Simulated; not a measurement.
**Sensitivity of the G0W0 gap of Ga2S3 (Cc)**

A base run on Ga2S3 (Cc), then changed inputs.

Method: G0W0 on LDA, plane waves, PAW; PAW set soft_1.

In doubt: masses and optical values from hybrid runs of this build are listed as unsure (step 4), which bears on the screening that GW takes from such a start.

## (1) Set-up

Symmetry: Cc, No. 9, monoclinic system. The conventional cell has a = 11.107 Å, b = 6.395 Å, c = 7.021 Å, α = 90.00°, β = 121.17°, γ = 90.00°. Nearest to Ga lie 4 S at 2.19 to 2.33 Å. Nearest to Ga lie 4 S at 2.20 to 2.32 Å. Nearest to S lie 2 Ga at 2.19 to 2.20 Å. S has 3 Ga at 2.31 to 2.32 Å nearest. S has 3 Ga at 2.31 to 2.33 Å nearest. Farther neighbours and most contacts between anions are not listed.

The cell and positions come from the Crystallography Open Database and are kept as given unless a step says otherwise.

## (2) The base run: 2×2×2 mesh, 499 empty bands, screening to 102 eV, PAW set soft_1 files

G0W0 replaces the xc potential by the self-energy, built once from these orbitals. Only a window of levels is corrected, while the sums run over the empty bands that the input names. This step takes PAW set soft_1 files.

input.yaml reads:

```yaml
crystal:
  lattice:
    - [5.5535, -3.1975, 0.0]
    - [5.5535, 3.1975, 0.0]
    - [-3.6339226554, 0.0, 6.0074160114]
  atoms:
    - { symbol: Ga, position: [0.63979, 0.44447, 0.12512] }
    - { symbol: Ga, position: [0.44447, 0.63979, 0.62512] }
    - { symbol: Ga, position: [0.2682, 0.13232, 0.11559] }
    - { symbol: Ga, position: [0.13232, 0.2682, 0.61559] }
    - { symbol: S, position: [0.9089, 0.0811, 0.9838] }
    - { symbol: S, position: [0.0811, 0.9089, 0.4838] }
    - { symbol: S, position: [0.4303, 0.2453, 0.4999] }
    - { symbol: S, position: [0.2453, 0.4303, 0.9999] }
    - { symbol: S, position: [0.5901, 0.7581, 0.0084] }
    - { symbol: S, position: [0.7581, 0.5901, 0.5084] }
kpoints:
  mp_grid: { grid: [2, 2, 2] }
hamiltonian:
  xc: lda
  pseudopotentials: { kind: paw, paw: { folder: soft_1 }, xc_functional: pbe }
scf:
  occupations: { method: fixed }
gw:
  n_empty_bands: 499
  ecut_chi: 102
  qp_bands: [v3, c3]
  qp_kpoints: band_edges
  screening: { model: contour_deformation }
```

Run with:

```sh
dft run input.yaml --threads 3 --pin off --max-ram 92160MiB --backend cuda --events-out ev --progress --plain --runs-dir out --devices 1 --max-vram 13GiB
```

Numbers of over 12 decimals in the logs are rounded to 6 here.

Output:

```text
GPUs: using 1 of 1 available (devices: 1).
Engine: dft, x86_64-unknown-linux-gnu
Pseudopotentials: kind: paw
Pseudopotential: Ga, paw, valence charge 13, recommended cutoff 420 eV (normal), soft_1/Ga.paw
Pseudopotential: S, paw, valence charge 6, recommended cutoff 420 eV (normal), soft_1/S.paw
Functional definition: SPW92
  exchange = slater_x
  correlation = pw_c
device memory: the entry about to start is reckoned to put 3.9 GiB on a device that reports 40.1 GiB free (of which the cap on the GPU budget leaves the run 13.0 GiB)
GPU FFT provider: cuFFT
GPU libraries: cuBLAS 13.8.2, cuFFT 12.4.0, cuSOLVER 12.3.4
Crystal: 10 atoms, lattice volume = 213.351 Å³
Basis set: ecut = 420 eV, 4167 PW (Γ)
Bands: 54, of which v1, the nominal top of the filled ones, is band 44 counted from 1 (43 counted from 0)
Symmetry: 2 space group operations
Space group: Cc (ITA 9), of the structure as read, at distance tolerance 6.0e-5 Å
k-points: 6 of 8
Non-local potential: Ga, projectors of the file, l = 0: 2, l = 1: 2, l = 2: 3, l = 3: 1
Non-local potential: S, projectors of the file, l = 0: 2, l = 1: 2, l = 2: 1
PAW form: soft (Blöchl's): semilocal exchange-correlation on the pseudo side does not see the compensation charge
PAW frozen core: Ga, regenerated for the run's functional, and the local potential with it (the file was generated under x = pbe(κ = 0.804, μ = 0.219515), c = pbe(β = 0.066725))
PAW frozen core: S, regenerated for the run's functional, and the local potential with it (the file was generated under x = pbe(κ = 0.804, μ = 0.219515), c = pbe(β = 0.066725))
PAW one-centre angular grid: Ga, 590 points (default); XC on 64 Gauss nodes
PAW one-centre angular grid: S, 110 points (default); XC on 64 Gauss nodes
Initial density: superposition of atomic densities (chi_scale 0.1, normalization cell, long waves kept (reshape's long-wave potential 0.05 eV rms))
Initial wavefunctions: pseudopotential atomic-orbital guess
GPU buffer pool allocated for 97200 grid points (all kernels)
GPU transforms: local potential and band sums: pruned to the plane-wave sphere, on 45×45×48
Functional: x = slater, c = lda
SCF iter   1: F=—  HF=-20052.931854 eV  |F-HF|=—  |Δ(HF+E_count)|=         —  Δρ=4.90e-2  dr2=3.53e0  ethr=3.10e-3  ⟨swp⟩=5.0  Hψ=1117  notcnv=0  defer=44
preconditioner: auto → Resta (q_TF=auto, 2.354 Å⁻¹)  ε∞=3.8  [insulator: Δε(μ)=1.988 eV  Ē_g=14.336 eV  n_scr=52 (ndim 8)  ℏωp=23.8 eV  f_vac=0.000  ε∞_Penn≈3.8]
SCF iter   2: F=—  HF=-20052.032120 eV  |F-HF|=—  |Δ(HF+E_count)|=   9.00e-1  Δρ=2.28e-2  dr2=8.39e-1  ethr=3.10e-3  ⟨swp⟩=3.5  Hψ=658  notcnv=0  defer=47
SCF iter   3: F=—  HF=-20051.737635 eV  |F-HF|=—  |Δ(HF+E_count)|=   2.94e-1  Δρ=6.05e-3  dr2=6.39e-2  ethr=9.54e-4  ⟨swp⟩=3.0  Hψ=560  notcnv=0  defer=48
[...]
NSCF: frozen V_eff on 1 k-points
SCF converged after 9 iterations
Free energy (F): -20051.692285 eV
Harris-Foulkes:  -20051.692285 eV  (|F-HF|=8.84e-8)
Internal energy: -20051.692285 eV  (E = F + TS)
E sigma→0 (E₀):  -20051.692285 eV
Fermi energy:    5.515357 eV
--- Per-component energies (eV) ---
  E_band       = -377.625015
  E_kinetic    = 1083.200391
  E_local      = -8026.295602  (includes V_loc(G=0)·N_el)
  E_nonlocal   = -145.664829
  E_hartree    = 4574.282217
  E_xc         = -778.747314
  E_vxc        = -720.102916  (∫ρ·V_xc dr)
  E_paw        = -11132.407715  (= ΣΔE_a)
  E_vpaw       = -1717.320708  (= ΣTr[D̂ρ^β])
  E_aug_tail   = -0.000851  (compensation charges beyond the density's cutoff)
  E_ewald      = -5633.891695
  E_core_change = 7.833111  (= ΣΔE_core)
  E_smearing   = -0.000000  (= −TS)
  E_closure    = 0.000000  (closes the sum)
  Σ components = -20051.692285   (vs F -20051.692285, Δ=0.00e0)
--- Band table (eV; the first three rows and the last of 6) ---
  k-point 0: bands = [... 40 lower, 4.4679, 4.8519, 4.9935, 5.5154, 7.1772, 7.7091, 8.5125, 8.7741, ... 6 higher]
  k-point 1: bands = [... 40 lower, 4.3926, 4.3926, 4.9073, 4.9073, 8.3016, 8.3016, 9.0388, 9.0388, ... 6 higher]
  k-point 2: bands = [... 40 lower, 4.0195, 4.1434, 4.3099, 5.3795, 7.8491, 7.9572, 8.5135, 8.7714, ... 6 higher]
  k-point 5: bands = [... 40 lower, 4.0156, 4.0156, 4.9237, 4.9237, 7.9013, 7.9013, 8.7172, 8.7172, ... 6 higher]
--- G₀W₀: contour deformation, 6 samples at zero and on the imaginary axis and 1 off it, 8 q-points, 499 empty bands' worth ---
  eigenvalues of the whole cell's RPA ε∞ on this k-mesh (on a slab, of 1 + 4πα/V) = 7.0310, 7.1842, 7.9329; static W/v taken at q = 0 is 0.135778
  bands read: the sum over 543 bands ends inside a degenerate multiplet in 2 slots, whose members it reads at an even weight; the widest, k=1: bands 543 to 544 (counted from 1) at 1/2 each
  gw.qp_kpoints: band_edges: 6 of 6 stored k-points solved, in 1 pass; an edge of the gap read off the rows below is read off those points alone
    ik  band        ε_KS         Σx   Σc(E_QP)       V_xc       Z   E_QP_lin       E_QP  E_QP is
     0    42      4.8519   -19.2632     2.2015   -16.5581  0.7453     4.3429     4.3484  root
     0    43      4.9935   -19.0689     2.3199   -16.2225  0.7418     4.4607     4.4671  root
     0    44      5.5154   -18.6956     2.3624   -15.7940  0.7382     4.9691     4.9761  root
     0    45      7.1772   -10.1506    -4.1246   -15.0555  0.7731     7.9705     7.9575  root
     0    46      7.7091    -9.5168    -4.1250   -14.4301  0.7727     8.5110     8.4973  root
     0    47      8.5125    -9.4530    -4.3154   -14.5485  0.7683     9.3073     9.2926  root
     1    42      4.3926   -19.0822     2.3698   -16.1824  0.7436     3.8562     3.8626  root
     1    43      4.9073   -18.5948     2.4731   -15.5599  0.7358     4.3373     4.3455  root
[...]
5    44      4.9237   -18.3537     2.5143   -15.2693  0.7340     4.3450     4.3536  root
     5    45      7.9013    -9.2921    -4.0976   -14.1229  0.7743     8.6462     8.6345  root
     5    46      7.9013    -9.2921    -4.0976   -14.1229  0.7743     8.6462     8.6345  root
     5    47      8.7172    -9.6238    -4.3619   -14.7986  0.7651     9.5465     9.5301  root
```

The job ended after 19 s (1 × NVIDIA H100 80GB HBM3 (shared by 6 runs) with 3 threads of AMD EPYC 7R13 (Zen 3), shared host; peak memory 1.6 GiB).

Reading the cycles: dr2 is the Hartree energy of the density residual (eV), the measure of convergence; HF is the Harris–Foulkes estimate of the energy, which meets the free energy F at convergence.

This step gave:

```
bands summed                                 : 543
RPA ε∞ on this mesh (eigenvalues)            : 7.031, 7.184, 7.933
plane waves in the screening matrix          : 495
q-points in the mesh                         : 8
G0W0 gap on the mesh                         : 2.981 eV
k of the valence top                         : 0, 0, 0
k of the conduction bottom                   : 0, 0, 0
starting gap on the mesh                     : 1.662 eV
Z at the valence top                         : 0.7382
Z at the conduction bottom                   : 0.7731
least direct G0W0 gap on the computed points : 2.981 eV
```

The gap on the mesh goes from 1.66 eV to 2.98 eV, a correction of +1.32 eV. Between the two edge states, bare exchange in place of the xc potential would open the gap by 7.81 eV, and correlation takes back 6.49 eV.

## (3) Variant: fewer bands

input.yaml: that of step 2 with these lines changed.

```diff
@@ -24,4 +24,4 @@
 gw:
-  n_empty_bands: 499
-  ecut_chi: 102
+  n_empty_bands: 96
+  ecut_chi: 100
   qp_bands: [v3, c3]
```

Output:

```text
GPUs: using 1 of 1 available (devices: 1).
[...]
GPU FFT provider: cuFFT
GPU libraries: cuBLAS 13.8.2, cuFFT 12.4.0, cuSOLVER 12.3.4
Crystal: 10 atoms, lattice volume = 213.351 Å³
Basis set: ecut = 420 eV, 4167 PW (Γ)
Bands: 54, of which v1, the nominal top of the filled ones, is band 44 counted from 1 (43 counted from 0)
[... 1 set-up line as in the run before ...]
[...]
k-points: 6 of 8
[...]
GPU buffer pool allocated for 97200 grid points (all kernels)
[...]
SCF iter   1: F=—  HF=-20052.931854 eV  |F-HF|=—  |Δ(HF+E_count)|=         —  Δρ=4.90e-2  dr2=3.53e0  ethr=3.10e-3  ⟨swp⟩=5.0  Hψ=1117  notcnv=0  defer=44
[...]
SCF iter   9: F=-20051.692285 eV  HF=-20051.692285 eV  |F-HF|=8.84e-8  |Δ(HF+E_count)|=   2.99e-7  Δρ=6.13e-6  dr2=9.69e-8  ethr=1.14e-10  ⟨swp⟩=11.3  Hψ=1808  notcnv=0
SCF 1 converged in 9 iterations: F = -20051.692285 eV  dr2 = 9.69e-8
[...]
NSCF: frozen V_eff on 6 k-points
[...]
G₀W₀ screening: q 1/6
[... further progress lines ...]
[...]
SCF converged after 9 iterations
Free energy (F): -20051.692285 eV
[...]
Internal energy: -20051.692285 eV  (E = F + TS)
E sigma→0 (E₀):  -20051.692285 eV
Fermi energy:    5.515357 eV
[...]
--- Band table (eV; the first three rows and the last of 6) ---
  k-point 0: bands = [... 40 lower, 4.4679, 4.8519, 4.9935, 5.5154, 7.1772, 7.7091, 8.5125, 8.7741, ... 6 higher]
  k-point 1: bands = [... 40 lower, 4.3926, 4.3926, 4.9073, 4.9073, 8.3016, 8.3016, 9.0388, 9.0388, ... 6 higher]
  k-point 2: bands = [... 40 lower, 4.0195, 4.1434, 4.3099, 5.3795, 7.8491, 7.9572, 8.5135, 8.7714, ... 6 higher]
  k-point 5: bands = [... 40 lower, 4.0156, 4.0156, 4.9237, 4.9237, 7.9013, 7.9013, 8.7172, 8.7172, ... 6 higher]
[...]
0    42      4.8519   -19.2632     2.6863   -16.5581  0.7472     4.8332     4.8332  root
     0    43      4.9935   -19.0689     2.8000   -16.2225  0.7436     4.9471     4.9471  root
     0    44      5.5154   -18.6956     2.8502   -15.7940  0.7399     5.4639     5.4640  root
     0    45      7.1772   -10.1506    -3.5960   -15.0555  0.7756     8.5417     8.4861  root
     0    46      7.7091    -9.5168    -3.5738   -14.4301  0.7756     9.1103     9.0486  root
     0    47      8.5125    -9.4530    -3.7481   -14.5485  0.7714     9.9272     9.8599  root
     1    42      4.3926   -19.0822     2.8481   -16.1824  0.7454     4.3408     4.3409  root
     1    43      4.9073   -18.5948     2.9391   -15.5599  0.7374     4.8113     4.8115  root
[...]
5    44      4.9237   -18.3537     2.9782   -15.2693  0.7356     4.8173     4.8175  root
     5    45      7.9013    -9.2921    -3.5524   -14.1229  0.7772     9.2326     9.1797  root
     5    46      7.9013    -9.2921    -3.5524   -14.1229  0.7772     9.2326     9.1797  root
     5    47      8.7172    -9.6238    -3.7973   -14.7986  0.7682    10.1690    10.0947  root
```

Elapsed: 11 s, on 1 × NVIDIA H100 80GB HBM3 (shared by 6 runs) with 3 threads; peak memory 1.3 GiB; 18 s of CPU time.

Against the base:

```tsv
setting	base	variant
empty bands	499	96
screening cutoff (eV)	102	100
```

```tsv
quantity	variant	base
starting gap on the mesh	1.662	1.662
G0W0 gap on the mesh	3.022	2.981
least direct G0W0 gap on the computed points	3.022	2.981
Z at the valence top	0.740	0.738
Z at the conduction bottom	0.776	0.773
```

## (4) Variant: starting point

This step: G0W0 on Hartree-Fock, plane waves, PAW; PAW set soft_1.

input.yaml: that of step 3 with these lines changed.

```diff
@@ -19,4 +19,4 @@
 hamiltonian:
-  xc: lda
-  pseudopotentials: { kind: paw, paw: { folder: soft_1 }, xc_functional: pbe }
+  xc: hf
+  pseudopotentials: { kind: paw, paw: { folder: soft_1 } }
 scf:
@@ -24,3 +24,3 @@
 gw:
-  n_empty_bands: 96
+  n_empty_bands: 484
   ecut_chi: 100
```

Output:

```text
GPUs: using 1 of 1 available (devices: 1).
[...]
davidson cushion auto → on  (no smearing: the cushion is to keep the highest requested band from converging to the state above it; pin scf.eigensolver.cushion to override)
[...]
GPU FFT provider: cuFFT
GPU libraries: cuBLAS 13.8.2, cuFFT 12.4.0, cuSOLVER 12.3.4
Crystal: 10 atoms, lattice volume = 213.351 Å³
Basis set: ecut = 420 eV, 4167 PW (Γ)
Bands: 54, of which v1, the nominal top of the filled ones, is band 44 counted from 1 (43 counted from 0)
[... 1 set-up line as in the run before ...]
[...]
k-points: 6 of 8
[...]
GPU buffer pool allocated for 97200 grid points (all kernels)
[...]
SCF iter   1: F=—  HF=-20284.642814 eV  |F-HF|=—  |Δ(HF+E_count)|=         —  Δρ=4.84e-2  dr2=3.47e0  ethr=1.00e-1  ⟨swp⟩=5.0  Hψ=1010  notcnv=0
[...]
SCF iter   6: F=-20283.937219 eV  HF=-20283.937221 eV  |F-HF|=1.95e-6  |Δ(HF+E_count)|=   9.73e-5  Δρ=1.90e-4  dr2=5.58e-5  ethr=4.61e-7  ⟨swp⟩=4.0  Hψ=1103  notcnv=0
SCF 1 stopped early in 6 iterations: F = -20283.937219 eV  dr2 = 5.58e-5
[...]
GPU FFT provider: cuFFT
GPU libraries: cuBLAS 13.8.2, cuFFT 12.4.0, cuSOLVER 12.3.4
[...]
GPU buffer pool allocated for 97200 grid points (all kernels)
[...]
Frozen-core exchange: fock
[...]
Internal energy: -20315.807416 eV  (E = F + TS)
E sigma→0 (E₀):  -20315.807416 eV
Fermi energy:    2.711840 eV
[...]
--- Band table (eV; the first three rows and the last of 6) ---
  k-point 0: bands = [... 40 lower, 1.4428, 2.1113, 2.1736, 2.7118, 12.5918, 13.0224, 13.8337, 14.1438, ... 1 higher]
  k-point 1: bands = [... 40 lower, 1.4508, 1.4508, 1.9661, 1.9661, 13.7491, 13.7491, 13.8466, 13.8466, ... 1 higher]
  k-point 2: bands = [... 40 lower, 1.0104, 1.1689, 1.2228, 2.4749, 12.9319, 13.0334, 14.0406, 14.2089, ... 1 higher]
  k-point 5: bands = [... 40 lower, 1.0769, 1.0769, 1.9444, 1.9444, 12.9949, 12.9949, 14.1120, 14.1120, ... 1 higher]
  guard bands above this table: 5 of the run's 54 bands. The solve was not asked for them (output.publish_guard_bands: true or output.eigenvalues: true publishes all)
[...]
0    42      2.1113   -19.1721     1.4428   -19.0791  0.8792     3.4558     3.4611  root
     0    43      2.1736   -19.2005     1.4712   -19.1059  0.8790     3.5446     3.5502  root
     0    44      2.7118   -18.8448     1.5044   -18.7701  0.8776     4.1352     4.1415  root
     0    45     12.5918    -8.5165    -3.0234    -8.5994  0.8910     9.6743     9.6514  root
     0    46     13.0224    -8.0457    -2.9394    -8.1236  0.8923    10.1821    10.1608  root
     0    47     13.8337    -7.7195    -2.9880    -7.7741  0.8912    10.9236    10.9003  root
     1    42      1.4508   -19.0690     1.5156   -18.9771  0.8783     2.8684     2.8745  root
     1    43      1.9661   -18.7458     1.5332   -18.6609  0.8773     3.4079     3.4144  root
[...]
5    44      1.9444   -18.5403     1.5542   -18.4694  0.8766     3.4207     3.4276  root
     5    45     12.9949    -7.1656    -2.8874    -7.2333  0.8946    10.1959    10.1752  root
     5    46     12.9949    -7.1656    -2.8874    -7.2333  0.8946    10.1959    10.1752  root
     5    47     14.1120    -7.2087    -2.9906    -7.2686  0.8920    11.2048    11.1813  root
[key lines of the parts left out:]
Free energy (F): -20315.807416 eV
```

Run time: 71 s. Hardware: 1 × NVIDIA H100 80GB HBM3 (shared by 6 runs) with 3 threads; peak memory 1.7 GiB; 90 s of CPU time.

The G0W0 gap on the mesh is 5.510 eV.

Against the base:

```tsv
setting	base	variant
start	LDA	Hartree-Fock
empty bands	499	484
screening cutoff (eV)	102	100
```

```tsv
quantity	variant	base
starting gap on the mesh	9.880	1.662
G0W0 gap on the mesh	5.510	2.981
least direct G0W0 gap on the computed points	5.510	2.981
Z at the valence top	0.878	0.738
Z at the conduction bottom	0.891	0.773
```

## (5) Outcome

| Item | Value |
| --- | --- |
| base | 2.98 eV, 19 s |
| fewer bands | 3.02 eV, 11 s |
| starting point | 5.51 eV, 71 s |

What this shows: Fewer bands: the gap moves by +0.04 eV; such settings are too crude to quote. The variant differs from the base in empty bands and screening cutoff together, so the change can't be laid to one of them. Starting point: the gap moves by +2.53 eV and the time by a factor of 3.7. The variant differs from the base in start, empty bands and screening cutoff together, so the change can't be laid to one of them. All runs here use a coarse mesh and modest cutoffs; they test settings and are not final values. The 2×2×2 mesh is coarse for this cell (its supercell is 13 Å along the shortest edge). The RPA ε∞ on it, from the LDA start, is 7.03, 7.18 and 7.93; such meshes misread the long-range screening, most where the gap is narrow. The many-body steps are scalar-relativistic: spin-orbit coupling is not in them.

[Paths, hosts, dates, memory and timing lines, banners, echoed tables and standing remarks are left out of the program output.]

[Logs are printed without paths, hosts, clocks, repeated set-up lines and the standing remarks that a program may print on its own settings, such as how far it seeks lower states.]

[Runs of the session that timed out or met a known fault of the program may be left out.]

[Cells called generated may have been cut or substituted from an entry of the Crystallography Open Database or the Materials Project.]

[Hosts, paths, dates, database ids (printed as entryN), source tags and the programs' standing remarks are cut or masked in the printed files.]
